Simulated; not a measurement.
# Calculated records

**Liquid HfO2 at 3173 K (129 atoms): cost and accuracy of settings**

The cell holds 129 atoms: 43 Hf and 86 O. Cell: a = 12.261 Å, b = 12.261 Å, c = 12.261 Å, α = 90.0°, β = 90.0°, γ = 90.0°. 129 atoms (43 Zr, 86 O) placed at random at 4.77 g/cm^3, melted at 4500 K for 20 ps at fixed volume with the Morse and Coulomb pair potential with partial charges (Pedone, Malavasi, Menziani, Cormack and Segre, J. Phys. Chem. B 110, 11780 (2006)). Snapshot at the end of a hold of 20 ps at 3173 K and fixed volume. Then Zr was replaced by Hf (the potential has no terms for the new elements, so the cell is a start for a DFT relaxation). The density is a measured one.

* method: Kohn-Sham DFT, PBE, PAW (set soft_2), plane waves (and 4 further levels or steps)
* program: unnamed code
* settings of one run: cutoff 420 eV, 1×1×1 k-mesh, Fermi-Dirac occupations, smearing width 0.273 eV, threads 16, repeats 1×1×1, PAW set soft 2
* cost: 8 runs, 30 min in all on 16 threads of Arm Neoverse V2, shared host (the runs of this entry)
* notes: One k-point samples the zone, so gaps and level spacings can miss the band edges. At 129 atoms the fastest of the runs at a preset level, support functions low, takes roughly 4.1 times the time of plane waves (whose run also made extra analyses, so the like-for-like ratio is larger), in 16 SCF cycles against 12. The pressure of -9.1 GPa is that of one thermal frame, in which the classical model’s bond lengths enter as well as the volume, without the kinetic term. The levels lack spin–orbit coupling, which is large for the heavy elements here.
* free energy per atom: -5620.0217 eV/atom
* pressure: -9.116 GPa
* r.m.s. force component: 1.454 eV/Å
* spacing of highest filled and lowest empty level: 1.772 eV
* wall time of the 7 DFT runs: 30 min

No finished run tests a higher cutoff or a denser k-mesh on its own, so convergence there is open, and in a cell without a clear gap sampling can be the largest error. Of the numerical variants, support functions high (0.19 %) and support functions low (0.20 %) stay within 1 % of the reference; cutoff 300 eV (9.2 %) and cutoff 250 eV (17 %) lie over 1 %. Among the changes of functional, dispersion, potentials or spin set against this reference, dispersion D4 moves the forces most, by 13 meV/Å r.m.s. (0.90 %).

[Hosts, paths, dates, database ids (printed as entryN), source tags and the programs' standing remarks are cut or masked in the printed files.]
